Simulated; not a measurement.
# PbSe (Clausthalite): the dielectric response by several routes

Wanted: ε∞ of PbSe (Clausthalite) from perturbation theory, a sum over states and the RPA step of G0W0, with cost.

Method: linear response on PBE, plane waves, PAW.

This is a report of a sequence of runs, with most program output left out.

### Step 1. The structure

The structure is cubic, space group Fm-3m (No. 225). Conventional cell: a = 6.121 Å, b = 6.121 Å, c = 6.121 Å, α = 90.00°, β = 90.00°, γ = 90.00°. Nearest to Pb lie 6 Se at 3.06 Å. Se has 6 Pb at 3.06 Å nearest. Farther neighbours and most contacts between anions are not listed.

Coordinates:

```cif
data_structure
_symmetry_space_group_name_H-M 'Fm-3m'
_symmetry_Int_Tables_number 225
_cell_length_a 6.1213
_cell_length_b 6.1213
_cell_length_c 6.1213
_cell_angle_alpha 90.000
_cell_angle_beta 90.000
_cell_angle_gamma 90.000
_cell_volume 229.37
loop_
_atom_site_label
_atom_site_type_symbol
_atom_site_symmetry_multiplicity
_atom_site_Wyckoff_symbol
_atom_site_fract_x
_atom_site_fract_y
_atom_site_fract_z
_atom_site_occupancy
Pb1 Pb 4 a 0.00000 0.00000 0.00000 1
Se1 Se 4 b 0.50000 0.00000 0.00000 1
```

The cell and positions come from the Crystallography Open Database and are kept as given unless a step says otherwise. Spin-orbit coupling is left out unless a step names it.

### Step 2. Response to a homogeneous field

ε∞ sets how strongly the crystal screens. Perturbation theory gives it with local fields and without a sum over empty bands.

This step: dielectric response by perturbation theory, PBE, plane waves, PAW; PAW set soft_1.

Input file input.yaml:

```yaml
crystal:
  lattice:
    - [0.0, 3.06065, 3.06065]
    - [3.06065, 0.0, 3.06065]
    - [3.06065, 3.06065, 0.0]
  atoms:
    - { symbol: Pb, position: [0.0, 0.0, 0.0] }
    - { symbol: Se, position: [0.5, 0.5, 0.5] }
kpoints:
  mp_grid: { grid: [6, 6, 6] }
hamiltonian:
  xc: pbe
  pseudopotentials: { kind: paw, paw: { folder: soft_1 } }
scf:
  occupations: { method: fixed }
dielectric: {}
```

The run is started by

```console
$ dft run input.yaml --threads 3 --pin off --max-ram 92160MiB --backend cuda --events-out ev --progress --plain --runs-dir out --devices 1 --max-vram 13GiB
```

Elapsed: 34 s, on 1 × NVIDIA H100 80GB HBM3 (shared by 6 runs) with 3 threads of AMD EPYC 7R13 (Zen 3), shared host; peak memory 1.5 GiB.

This step gave:

```
stated error of ε∞ : 0.091
```

One over ε∞ averages 0.05, well under the quarter of exact exchange in PBE0, which by this rule of thumb may open the gap too far.

High-frequency dielectric tensor:

```
22.09  0.00  0.00
 0.00 22.09  0.00
 0.00  0.00 22.09
```

Born effective charge (e), principal values of the symmetric part by kind of site:

```csv
atom,atoms with these values,low,middle,high,mean
Pb1,1,4.83,4.83,4.83,4.83
Se2,1,-4.83,-4.83,-4.83,-4.83
```

In full for Se2:

```
-4.83  0.00  0.00
 0.00 -4.83  0.00
 0.00  0.00 -4.83
```

### Step 3. Independent-particle spectrum

The independent-particle spectrum shows where the oscillator strength lies, before excitons and local fields.

This step: independent-particle optics on PBE, plane waves, PAW; PAW set soft_1.

input.yaml, as its differences from that of step 2:

```diff
@@ -15,2 +15,4 @@
   occupations: { method: fixed }
-dielectric: {}
+  n_extra_bands: 39
+output:
+  optics: { e_range: [0, 25], de: 0.1, sigma: 0.2 }
```

Run time: 15 s. Hardware: 1 × NVIDIA H100 80GB HBM3 (shared by 6 runs) with 3 threads; peak memory 1.1 GiB.

This step gave:

```yaml
eps_infinity_without_local_fields_xx_yy_zz: 22.88, 22.88, 22.88
electrons_in_the_f_sum_xx_yy_zz: 21.96, 21.96, 21.96
bands_in_the_explicit_sum_the_static_value_is_completed_to_all_bands: 54
```

The sum gives ε∞ = 22.88 without local fields.

The ε₂, xx=yy=zz has structure finer than the step of the table below, so its rows give means over 1 eV, whole bins alone (the curve runs from 0 to 25 eV). Peaks (eV: height): 2.5: 48.9.

Independent particles, no local fields, Gaussian width 0.2 eV. The ε₂, xx=yy=zz by photon energy; means over each step:

photon energy (eV), ε₂, xx=yy=zz and a bar:
```
        1        4.9 #####
        2       27.2 ############################
        3       29.2 ##############################
        4        8.9 #########
        5        3.6 ####
        6        2.6 ##
        7        3.1 ###
        8        3.7 ####
        9        2.4 ##
       10        2.0 ##
       11        1.5 #
       12        1.2 #
       13        0.8 #
       14        0.5 
       15        0.3 
       16        0.3 
       17        0.3 
       18        0.5 
       19        0.6 
       20        0.5 
       21        0.5 
       22        0.3 
       23        0.2 
       24        0.2
```

The loss function, xx=yy=zz has structure finer than the step of the table below, so its rows give means over 1 eV, whole bins alone (the curve runs from 0 to 25 eV). Peaks (eV: height): 15.1: 2.87, 21.5: 1.53.

Independent particles, no local fields, Gaussian width 0.2 eV. The loss function, xx=yy=zz by photon energy; means over each step:

photon energy (eV), loss function, xx=yy=zz and a bar:
```
        1       0.01 
        2       0.01 
        3       0.03 
        4       0.06 #
        5       0.12 #
        6       0.29 ###
        7       0.32 ###
        8       0.25 ###
        9       0.33 ####
       10       0.39 ####
       11       0.48 #####
       12       0.61 #######
       13       0.82 #########
       14       1.60 ##################
       15       2.71 ##############################
       16       1.79 ####################
       17       0.99 ###########
       18       0.68 #######
       19       1.00 ###########
       20       1.00 ###########
       21       1.06 ############
       22       1.08 ############
       23       0.65 #######
       24       0.43 #####
```

### Step 4. RPA screening from the G0W0 run

G0W0 replaces the xc potential by the self-energy, built once from these orbitals. Only a window of levels is corrected, while the sums run over the empty bands that the input names. This step takes PAW set soft_1 files.

This step: G0W0 on PBE, plane waves, PAW; PAW set soft_1.

input.yaml, the sections that differ from step 3:

```yaml
kpoints:
  mp_grid: { grid: [4, 4, 4] }
scf:
  occupations: { method: fixed }
gw:
  n_empty_bands: 368
  ecut_chi: 200.0
  qp_bands: [v2, c2]
  qp_kpoints: band_edges
  screening: { model: contour_deformation }
# crystal, hamiltonian: as in step 3
# output: removed
```

It took 18 s on 1 × NVIDIA H100 80GB HBM3 (shared by 6 runs) with 3 threads; peak memory 1.3 GiB.

Numbers from this step:

```
bands summed                                 : 383
RPA ε∞ on this mesh (eigenvalues)            : 108.1, 108.1, 108.1
plane waves in the screening matrix          : 339
G0W0 gap on the mesh                         : 0.5340 eV
k of the valence top                         : 0, 0, -0.5
k of the conduction bottom                   : 0, 0, -0.5
starting gap on the mesh                     : 0.2946 eV
least direct G0W0 gap on the computed points : 0.5340 eV
```

The gap on the mesh goes from 0.29 eV to 0.53 eV, a correction of +0.24 eV. The program marks an edge row as in doubt. Between the two edge states, bare exchange in place of the xc potential would open the gap by 4.38 eV, and correlation takes back 4.14 eV.

Mean over the mesh in bins of 0.25 1/Å. Static inverse dielectric function, diagonal against length of q+G:

```
length of q+G (Å⁻¹)  static inverse dielectric function, diagonal
               0.47                                         0.142
               0.81                                         0.248
               1.06                                         0.330
               1.25                                         0.397
               1.54                                         0.490
               1.78                                         0.558
               2.01                                         0.619
               2.28                                         0.683
               2.54                                         0.733
               2.75                                         0.769
               3.01                                         0.806
               3.27                                         0.840
               3.50                                         0.865
               3.75                                         0.891
               4.01                                         0.911
               4.22                                         0.924
               4.49                                         0.937
               4.77                                         0.949
               5.01                                         0.957
               5.25                                         0.963
               5.50                                         0.969
               5.76                                         0.974
               6.00                                         0.978
               6.26                                         0.982
               6.51                                         0.985
               6.75                                         0.987
               6.99                                         0.989
               7.17                                         0.991
```

### Step 5. The values together

Times are wall times on 1 × NVIDIA H100 80GB HBM3 (shared by 6 runs) with 3 threads of AMD EPYC 7R13 (Zen 3), shared host, good to a factor of about two.

```
                                          method                             mesh  ε∞, low  middle    high    mean  time
perturbation theory (local fields and xc kernel)  6×6×6 (response on 1000 points)    22.09   22.09   22.09   22.09  34 s
               sum over states (no local fields)                            6×6×6    22.88   22.88   22.88   22.88  15 s
           RPA with local fields, on the GW mesh                            4×4×4   108.11  108.11  108.11  108.11  18 s
```

### Step 6. Summary of results

```yaml
perturbation_theory_local_fields_and_xc_kernel: 22.09, 22.09, 22.09
sum_over_states_no_local_fields: 22.88, 22.88, 22.88
rpa_with_local_fields_on_the_gw_mesh: 108.11, 108.11, 108.11
```

In words: Mean Born effective charge: Pb1 4.83, Se2 -4.83 e. The ε₂, xx=yy=zz has its highest peak at 2.5 eV. The most distinct maxima of the loss function, xx=yy=zz lie at 15.1 and 21.5 eV, the highest at 15.1 eV. The sum without local fields gives 22.88 in the mean against 22.09 by perturbation theory; local fields lower ε∞ and the xc kernel gives part of it back, though the sum also carries the error of its own mesh. The RPA values on the 4×4×4 mesh average 4.89 times those of perturbation theory (means 108.11 and 22.09). Without the xc kernel RPA should lie a little lower; it lies higher here. Perturbation theory sums its response on a denser mesh of its own, so the coarser sum of the GW run is the likely cause. Ions are clamped, so the lattice part of the static constant is not in these numbers.

[Paths, hosts, dates, memory and timing lines, banners, echoed tables and standing remarks are left out of the program output.]

[Logs are printed without paths, hosts, clocks, repeated set-up lines and the standing remarks that a program may print on its own settings, such as how far it seeks lower states.]

[Runs of the session that timed out or met a known fault of the program may be left out.]

[Cells called generated may have been cut or substituted from an entry of the Crystallography Open Database or the Materials Project.]

[Hosts, paths, dates, database ids (printed as entryN), source tags and the programs' standing remarks are cut or masked in the printed files.]
